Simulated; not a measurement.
## V_Zr (0) in a 96-atom cell of ZrO2 (P2_1/c)

Aim: the structure, spin and electronic states of V_Zr in ZrO2 (P2_1/c) with charge 0. The model is a cell of 96 host atoms with 1 Zr taken out.

Method: plane-wave PAW DFT, r2SCAN and PBEsol; relaxation and single points of a defect supercell.

**1. The structure**

The cell holds 95 atoms: 31 Zr and 64 O. Its edges and angles: a = 10.304 Å, b = 10.454 Å, c = 10.658 Å, α = 90.0°, β = 99.4°, γ = 90.0°. It derives from ZrO2 (space group P2_1/c). Nearest the centre at fractional (0.638, 0.521, 0.605): O89 at 2.05 Å, O24 at 2.07 Å, O68 at 2.15 Å, O77 at 2.16 Å, O90 at 2.17 Å, O92 at 2.26 Å, O58 at 2.27 Å, Zr1 at 3.35 Å.

Known beforehand: the electronic dielectric constant, principal values (4.99, 5.46, 5.48), and the static one, principal values (17.55, 22.75, 24.92), computed on the host (DFPT, PBEsol, on the r2SCAN cell), and a cell off the functional's own equilibrium shifts the ionic part.

The cell's shortest repeat is 10.3 Å.

The run is spin-polarised, with the moment locked to 2 μB.

**2. Geometry, r2SCAN**

Each atom starts 0.05 Å or so off its site in a random direction. Forces are taken at one point at (¼, ¼, ¼). The moment is locked at 2 μB to get this spin state; other moments, where tried, are runs of their own.

File q0_M2.relax/input.yaml:

```yaml
crystal:
  lattice:
    - [10.30448695, 0.0, 0.0035282]
    - [0.0, 10.45403707, 0.0]
    - [-1.74354139, 0.0, 10.51483533]
  atoms:
    - { symbol: Zr, position: [0.36192815, 0.47894413, 0.39512011] }
    - { symbol: Zr, position: [0.36192815, 0.27105587, 0.14512011] }
[... 7 atom lines left out ...]
    - { symbol: O, position: [0.22480158, 0.37131398, 0.48895344] }
    - { symbol: O, position: [0.46539761, 0.33315555, 0.32798759] }
[... 1 atom line left out ...]
    - { symbol: Zr, position: [0.36192815, 0.47894413, 0.89512011] }
    - { symbol: Zr, position: [0.36192815, 0.27105587, 0.64512011] }
[... 5 atom lines left out ...]
    - { symbol: O, position: [0.22480158, 0.37868602, 0.73895344] }
[... 2 atom lines left out ...]
    - { symbol: O, position: [0.46539761, 0.33315555, 0.82798759] }
    - { symbol: O, position: [0.46539761, 0.41684445, 0.57798759] }
[... 4 atom lines left out ...]
    - { symbol: O, position: [0.03460239, 0.58315555, 0.42201241] }
[... 3 atom lines left out ...]
    - { symbol: O, position: [0.27519842, 0.62131398, 0.26104656] }
[... 1 atom line left out ...]
    - { symbol: O, position: [0.46539761, 0.83315555, 0.32798759] }
[... 2 atom lines left out ...]
    - { symbol: Zr, position: [0.36192815, 0.77105587, 0.64512011] }
[... 2 atom lines left out ...]
    - { symbol: O, position: [0.03460239, 0.58315555, 0.92201241] }
    - { symbol: O, position: [0.03460239, 0.66684445, 0.67201241] }
    - { symbol: O, position: [0.27519842, 0.62868602, 0.51104656] }
[... 1 atom line left out ...]
    - { symbol: O, position: [0.27519842, 0.62131398, 0.76104656] }
[... 1 atom line left out ...]
    - { symbol: O, position: [0.46539761, 0.83315555, 0.82798759] }
    - { symbol: O, position: [0.46539761, 0.91684445, 0.57798759] }
    - { symbol: Zr, position: [0.86192815, 0.47894413, 0.39512011] }
[... 1 atom line left out ...]
    - { symbol: Zr, position: [0.63807185, 0.22894413, 0.35487989] }
[... 4 atom lines left out ...]
    - { symbol: O, position: [0.72480158, 0.37868602, 0.23895344] }
[... 1 atom line left out ...]
    - { symbol: O, position: [0.72480158, 0.37131398, 0.48895344] }
[... 2 atom lines left out ...]
    - { symbol: Zr, position: [0.86192815, 0.47894413, 0.89512011] }
    - { symbol: Zr, position: [0.86192815, 0.27105587, 0.64512011] }
    - { symbol: Zr, position: [0.63807185, 0.22894413, 0.85487989] }
[... 2 atom lines left out ...]
    - { symbol: O, position: [0.53460239, 0.16684445, 0.67201241] }
    - { symbol: O, position: [0.77519842, 0.12868602, 0.51104656] }
    - { symbol: O, position: [0.72480158, 0.37868602, 0.73895344] }
    - { symbol: O, position: [0.77519842, 0.12131398, 0.76104656] }
    - { symbol: O, position: [0.72480158, 0.37131398, 0.98895344] }
    - { symbol: O, position: [0.96539761, 0.33315555, 0.82798759] }
    - { symbol: O, position: [0.96539761, 0.41684445, 0.57798759] }
[... 2 atom lines left out ...]
    - { symbol: Zr, position: [0.63807185, 0.72894413, 0.35487989] }
[... 1 atom line left out ...]
    - { symbol: O, position: [0.53460239, 0.58315555, 0.42201241] }
    - { symbol: O, position: [0.53460239, 0.66684445, 0.17201241] }
    - { symbol: O, position: [0.77519842, 0.62868602, 0.01104656] }
[... 1 atom line left out ...]
    - { symbol: O, position: [0.77519842, 0.62131398, 0.26104656] }
    - { symbol: O, position: [0.72480158, 0.87131398, 0.48895344] }
[... 3 atom lines left out ...]
    - { symbol: Zr, position: [0.86192815, 0.77105587, 0.64512011] }
    - { symbol: Zr, position: [0.63807185, 0.72894413, 0.85487989] }
    - { symbol: O, position: [0.53460239, 0.58315555, 0.92201241] }
    - { symbol: O, position: [0.53460239, 0.66684445, 0.67201241] }
    - { symbol: O, position: [0.77519842, 0.62868602, 0.51104656] }
    - { symbol: O, position: [0.72480158, 0.87868602, 0.73895344] }
    - { symbol: O, position: [0.77519842, 0.62131398, 0.76104656] }
[... 2 atom lines left out ...]
    - { symbol: O, position: [0.96539761, 0.91684445, 0.57798759] }
  host:
    repeats: [2, 2, 2]
    atoms:
      - { symbol: Zr, position: [0.72385629, 0.95788826, 0.79024022] }
      - { symbol: Zr, position: [0.72385629, 0.54211174, 0.29024022] }
      # ... 10 more atoms of the perfect host
basis:
  ecutwfc: 500
  xc_grid: 2
hamiltonian:
  xc: r2scan
  pseudopotentials: { kind: paw, paw: { folder: soft_1 } }
kpoints:
  mp_grid: { grid: [1, 1, 1], shift: [0.25, 0.25, 0.25] }
magnetization:
  spin_polarized: true
  initial_magnetization: 2
  spin_locking: { lock_magnetization: hard }
scf:
  occupations: { method: fixed }
  max_iter: 60
output:
  forces: true
  charged_corrections:
    epsilon: [[5.41, 0.0, 0.17], [0.0, 5.46, 0.0], [0.17, 0.0, 5.06]]
    static_epsilon: [[24.57, 0.0, 1.56], [0.0, 22.75, 0.0], [1.56, 0.0, 17.9]]
    defect_position: [0.638072, 0.521056, 0.60488]
relax:
  f_tol: 0.02
  max_steps: 80
  random_displacement: { amplitude: 0.05, seed: 8820 }
checkpoint:
  write: "../q0_M2.relax.run"
  compress: false
  write_wavefunctions: true
  write_every: 100000
```

Launch:

```console
> dft run input.yaml --threads 32 --pin off --max-ram 56524MiB --backend cuda --events-out ev --progress --plain --runs-dir out --max-vram 78GiB
```

What it wrote:

```text
[... repeated set-up lines and file paths are left out, and long positions are rounded to six places ...]
Warning: This run holds its total moment fixed (magnetization.spin_locking.lock_magnetization: hard) and mixes its density by anderson or broyden (scf.mixing.algorithm, typed or taken by auto). Slabs  [...]
Engine: dft, aarch64-unknown-linux-gnu
[...]
Pseudopotential: Zr, paw, valence charge 12, recommended cutoff 500 eV (meta_gga), soft_1/Zr.paw
Pseudopotential: O, paw, valence charge 6, recommended cutoff 500 eV (meta_gga), soft_1/O.paw
Functional definition: r2SCAN
[...]
Crystal: 95 atoms, lattice volume = 1132.759 Å³
Basis set: ecut = 500 eV, 28759 PW (Γ), exchange–correlation on 160×160×160 points (8 copies of the dense FFT grid, shifted against one another)
Bands: 474, of which v1, the nominal top of the filled ones, is band 378 counted from 1 (377 counted from 0)
[...]
relax step   1: F+E_penalty+E_count = -166608.36260870 eV  Δ(F+E_penalty+E_count) = +0.000e0 eV  max|allowed force component| = 2.095e0 eV/Å  Δτ_max = 0.0000 Å  (58 SCF iters, dr2 threshold 1.00e-5 eV [...]
[... the SCF cycles and remarks between the steps are left out from here to the last step ...]
relax step   7: F+E_penalty+E_count = -166611.38371571 eV  Δ(F+E_penalty+E_count) = -4.362e-2 eV  max|allowed force component| = 1.322e-1 eV/Å  Δτ_max = 0.0485 Å  (16 SCF iters, accepted)
relax step  10: F+E_penalty+E_count = -166611.53592684 eV  Δ(F+E_penalty+E_count) = -7.087e-2 eV  max|allowed force component| = 4.715e-1 eV/Å  Δτ_max = 0.1097 Å  (10 SCF iters, dr2 threshold 1.00e-4  [...]
[...]
SCF 12 converged in 10 iterations: F = -166611.670978 eV  dr2 = 1.28e-5
[...]
relax step  16: F+E_penalty+E_count = -166611.72507837 eV  Δ(F+E_penalty+E_count) = -1.874e-3 eV  max|allowed force component| = 4.341e-2 eV/Å  Δτ_max = 0.0313 Å  (11 SCF iters, accepted)
[...]
SCF 18 converged in 11 iterations: F = -166611.726414 eV  dr2 = 3.57e-8
[...]
SCF converged after 2 iterations
[...]
```

It took 34 s on 1 × NVIDIA GB200 with 32 threads of Arm Neoverse V2, shared host; peak memory 3 GiB.

The steps of the relaxation:

```csv
step,energy less that of the first step (eV),largest force component (eV/Å)
1,0.0000,2.0950
3,-2.6822,0.7164
5,-2.9775,0.3191
7,-3.0211,0.1322
9,-3.1024,0.3247
11,-3.2795,0.2536
13,-3.3479,0.1442
15,-3.3606,0.0360
17,-3.3521,0.1753
18,-3.3638,0.0172
```

Relaxation step 17 was tried and not accepted.

The atoms that moved most (Å, from the sites as typed, ahead of the random displacement, the mean shift of all atoms taken out):

```csv
atom,dx,dy,dz,length
O77,0.135,-0.138,-0.486,0.523
O89,0.136,0.298,-0.228,0.399
O24,-0.261,0.118,0.010,0.287
O68,0.174,-0.096,0.131,0.238
O90,0.132,0.103,-0.143,0.220
O92,0.076,0.113,0.134,0.191
O58,0.107,-0.124,-0.051,0.172
Zr86,-0.076,-0.102,-0.007,0.127
```

The largest force component ends at 0.0172 eV/Å, within the tolerance of 0.02 eV/Å. The energy fell by 3.36 eV, counted from the randomly displaced start.

The atoms nearest to the centre after the run:

```csv
atom,distance (Å)
O89,2.156
O24,2.232
O68,2.358
O90,2.393
O58,2.434
O92,2.446
O77,2.542
Zr86,3.342
```

**3. Levels and charges at this geometry**

Defect states can disperse in a cell of this size, so the energy is taken again at a 2×2×2 shifted mesh, on the relaxed structure. This run also reports how far each state near the gap is spread, and the spin density at the nuclei.

The sampling is now a 2×2×2 shifted mesh.

File q0_M2.point/input.yaml:

```yaml
crystal:
  checkpoint: "../q0_M2.relax.run"
  host: checkpoint
basis:
  ecutwfc: 500
  xc_grid: 2
hamiltonian:
  xc: r2scan
  pseudopotentials: { kind: paw, paw: { folder: soft_1 } }
kpoints:
  mp_grid: { grid: [2, 2, 2], shift: [0.5, 0.5, 0.5] }
magnetization:
  spin_polarized: true
  initial_magnetization: 2
  spin_locking: { lock_magnetization: hard }
scf:
  occupations: { method: fermi_dirac, width: 0.01 }
  max_iter: 60
output:
  forces: true
  eigenvalues: true
  charged_corrections:
    epsilon: [[5.41, 0.0, 0.17], [0.0, 5.46, 0.0], [0.17, 0.0, 5.06]]
    static_epsilon: [[24.57, 0.0, 1.56], [0.0, 22.75, 0.0], [1.56, 0.0, 17.9]]
    defect_position: [0.638072, 0.521056, 0.60488]
  eigenstates: { localisation: true }
  populations: true
  efg: {}
  band_densities: [{ bands: [v1, v1] }, { bands: [c1, c1] }]
  write_density: true
  write_potential: true
  volumetric_format: npy
  elf: true
checkpoint:
  read: "../q0_M2.relax.run"
  write: "../q0_M2.point.run"
  compress: false
  write_wavefunctions: false
  write_every: 100000
```

What it wrote:

```text
[...]
crystal.checkpoint: the structure is that of <dir>, a `relax` run, at its step 18: its result, under r2scan at a charge of 0 e; 95 atoms read, 0 with a starting moment; crystal.structure_sha256 for th [...]
Zr: output.efg is read without spin–orbit coupling, which moves field gradients at and beside such atoms by some per cent and up to a factor of two; PAW files take it under magnetization.noncollinear  [...]
[...]
Crystal: 95 atoms, lattice volume = 1132.759 Å³
Basis set: ecut = 500 eV, 28759 PW (Γ), exchange–correlation on 160×160×160 points (8 copies of the dense FFT grid, shifted against one another)
[...]
k-points: 4 of 8 (time reversal used)
[...]
SCF iter   1: F=—  HF=-166611.714868 eV  |F-HF|=—  |Δ(HF+E_count)|=         —  Δρ=4.66e-5 (↑2.80e-5 ↓4.66e-5)  dr2=3.41e-5  dr2_τ=5.63e-7  dr2_m=5.36e-6  M=2.000 μB ∫|m|=4.556 μB  β_m=1.20  ethr=3.22e [...]
[...]
SCF 1 converged in 6 iterations: F = -166611.715447 eV  dr2 = 6.92e-8
[...]
SCF converged after 6 iterations
[...]
--- Löwdin populations: 95 sites ---
[...]
spilling = 0.004122 (of n_electrons = 756.000000)
--- Band densities, each state counted as filled ---
[...]
```

Wall time 12 s (1 × NVIDIA GB200 with 32 threads); peak memory 3.9 GiB; 2.9 min of CPU time.

Under r2SCAN at a 2×2×2 shifted mesh the largest force component on this structure is 0.02 eV/Å.

States next to the filling edge at the first k-point, on the run's own zero (eigenstates.tsv). The participation number counts the atoms that a state is spread over, of 95; bands count from 0.

```csv
spin,band,energy (eV),occupation,participation,largest share on,share
down,371,9.239,1.00,36.3,O95,0.07
down,372,9.284,1.00,39.4,O90,0.09
down,373,9.332,1.00,38.1,O42,0.05
down,374,9.398,1.00,26.3,O92,0.10
down,375,9.431,1.00,21.6,O92,0.16
down,376,9.564,1.00,21.3,O29,0.08
down,377,10.292,0.00,3.2,O68,0.50
down,378,10.734,0.00,4.4,O24,0.35
down,379,11.053,0.00,3.7,O89,0.40
down,380,13.940,0.00,54.1,Zr4,0.04
down,381,14.062,0.00,55.8,Zr73,0.04
up,373,9.223,1.00,35.3,O90,0.07
up,374,9.262,1.00,47.7,O92,0.06
up,375,9.309,1.00,37.6,O42,0.06
up,376,9.370,1.00,11.7,O92,0.19
up,377,9.428,1.00,18.8,O53,0.10
up,378,9.542,1.00,19.9,O29,0.09
up,379,10.656,0.00,2.6,O77,0.57
up,380,13.936,0.00,54.2,Zr4,0.04
up,381,14.048,0.00,54.6,Zr3,0.04
up,382,14.150,0.00,46.9,Zr15,0.05
up,383,14.240,0.00,42.3,Zr2,0.07
```

Under r2SCAN at the first k-point of a 2×2×2 shifted mesh, the highest filled state is spin down, spread over 21 of 95 atoms, and the lowest empty one, 0.73 eV above it, is spin down, spread over 3 of 95 atoms.

The largest moments in the atoms' spheres: O89 0.75, O24 0.72, O77 -0.60, O68 0.57, O71 0.29, O78 -0.26 μB.

**4. Single point on the relaxed structure, PBEsol**

PBEsol on the same structure is run to see how far the result rests on the functional, though not on the errors that semilocal functionals share; the sampling changes too, to one point at (¼, ¼, ¼), so differences hold both changes.

The sampling is now one point at (¼, ¼, ¼).

File q0_M2.pbesol/input.yaml:

```yaml
crystal:
  checkpoint: "../q0_M2.relax.run"
  host: checkpoint
basis:
  ecutwfc: 420
  xc_grid: 2
hamiltonian:
  xc: pbesol
  pseudopotentials: { kind: paw, paw: { folder: soft_1 }, xc_functional: pbe }
kpoints:
  mp_grid: { grid: [1, 1, 1], shift: [0.25, 0.25, 0.25] }
magnetization:
  spin_polarized: true
  initial_magnetization: 2
  spin_locking: { lock_magnetization: hard }
scf:
  occupations: { method: fermi_dirac, width: 0.01 }
  max_iter: 60
output:
  forces: true
  eigenvalues: true
  charged_corrections:
    epsilon: [[5.41, 0.0, 0.17], [0.0, 5.46, 0.0], [0.17, 0.0, 5.06]]
    static_epsilon: [[24.57, 0.0, 1.56], [0.0, 22.75, 0.0], [1.56, 0.0, 17.9]]
    defect_position: [0.638072, 0.521056, 0.60488]
checkpoint:
  write: "../q0_M2.pbesol.run"
  compress: false
  write_wavefunctions: false
  write_every: 100000
```

What it wrote:

```text
[...]
Crystal: 95 atoms, lattice volume = 1132.759 Å³
Basis set: ecut = 420 eV, 22157 PW (Γ), exchange–correlation on 144×144×144 points (8 copies of the dense FFT grid, shifted against one another)
Bands: 474, of which v1, the nominal top of the filled ones, is band 378 counted from 1 (377 counted from 0)
[...]
spin=Collinear: Resta preconditioning applied to the charge; magnetization (m = ρ↑ − ρ↓) channel mixes plain (no charge-response kernel on spin).
SCF iter   2: F=—  HF=-164043.016605 eV  |F-HF|=—  |Δ(HF+E_count)|=    5.87e0  Δρ=2.87e-2 (↑2.87e-2 ↓2.67e-2)  dr2=3.90e1  dr2_m=7.49e-1  M=2.000 μB ∫|m|=2.407 μB  β_m=0.30  ethr=3.10e-3  ⟨swp⟩=2.5  H [...]
[...]
spin-set hold released at iteration 12 (site moments contracting): the magnetisation degrees of freedom join the quasi-Newton model from the next iteration; the mixer history was flushed
SCF iter  13: F=—  HF=-164039.845225 eV  |F-HF|=—  |Δ(HF+E_count)|=   7.70e-3  Δρ=1.83e-3 (↑1.77e-3 ↓1.83e-3)  dr2=4.41e-3  dr2_m=3.30e-2  M=2.000 μB ∫|m|=4.190 μB  β_m=0.65  ethr=8.79e-7  ⟨swp⟩=2.0   [...]
SCF iter  14: F=—  HF=-164039.870879 eV  |F-HF|=—  |Δ(HF+E_count)|=   2.57e-2  Δρ=1.01e-3 (↑1.01e-3 ↓8.02e-4)  dr2=3.25e-2  dr2_m=1.39e-3  M=2.000 μB ∫|m|=4.269 μB  β_m=0.50  ethr=5.84e-7  ⟨swp⟩=3.0   [...]
[...]
SCF 1 converged in 23 iterations: F = -164039.869706 eV  dr2 = 2.21e-8
[...]
SCF converged after 23 iterations
[...]
```

Elapsed: 3.1 s, on 1 × NVIDIA GB200 with 32 threads; peak memory 1.5 GiB; 13 s of CPU time.

Under PBEsol at one point at (¼, ¼, ¼) the largest force component on this structure is 0.44 eV/Å, so it isn't at rest in these settings. Filled and empty levels lie 0.27 eV apart, against 0.73 eV under r2SCAN at the same k-points.

The largest moments in the atoms' spheres: O89 0.64, O24 0.64, O77 -0.51, O68 0.49, O71 0.28, O78 -0.27 μB.

From the caveats of place-levels on the r2SCAN run of this state at a 2×2×2 shifted mesh, each cut to its opening words:

- charge 0 (2 μB): the far atoms show a dipole or second moment of the defect's charge, for which the correction takes or leaves out 0.123 eV: further moments aren't read, and [...]
- charge 0 (2 μB): its displacements don't fall off away from the defect: farther atoms stand 0.023 Å off the host's places
- charge 0 (2 μB): flagged: stability check not made

**5. Results**

```
charge                                                                 : 0
total moment                                                           : 2.00 μB, locked in the input
energy gained in the first finished relaxation of this state as set up : 3.36 eV, from the randomly displaced start
largest displacement from the ideal sites (r2SCAN)                     : 0.52 Å
atoms nearest to the centre (r2SCAN)                                   : O 2.16, O 2.23, O 2.36, O 2.39, O 2.43, O 2.45 Å
highest filled state at the first k-point                              : spin down, spread over 21 of 95 atoms
lowest empty state at the first k-point                                : 0.73 eV above it, spin down, spread over 3 of 95 atoms
largest moment in an atom's sphere                                     : 0.75 μB on O89; 1 other comes within a tenth of that
largest moment in an atom's sphere                                     : 0.64 μB on O89; 1 other comes within a tenth of that
```

At charge 0 the cell relaxes by 3.36 eV from its start (a figure that depends in part on that start) in its first finished relaxation; after the last one (r2SCAN) atoms stand up to 0.52 Å from the ideal sites; at the first k-point the highest filled state is spread over 21 of 95 atoms and the lowest empty one lies 0.73 eV above it. place-levels (r2SCAN) holds charge 0 at 2 μB (lowest) and 0 μB (0.46 eV over the lowest), and puts (0/−1) at 0.21 eV above the valence top, with a gap of 4.16 eV. The energy fell by 3.364 eV from the randomly displaced start; against the sites as typed, O77 ends farthest off, by 0.52 Å, once the mean shift is taken out. Limits: r2SCAN makes the gap too small and tends to spread out bound carriers.

[Logs are printed without paths, hosts, clocks, repeated set-up lines and the standing remarks that a program may print on its own settings, such as how far it seeks lower states.]

[Hosts, paths, dates, database ids (printed as entryN), source tags and the programs' standing remarks are cut or masked in the printed files.]

[A defect's name tells the site on which it was built; relaxed atoms can leave that site.]

[For some hosts the program warned that the k-mesh of the response run may be too coarse for force constants and the static dielectric constant; such warnings are not shown here.]
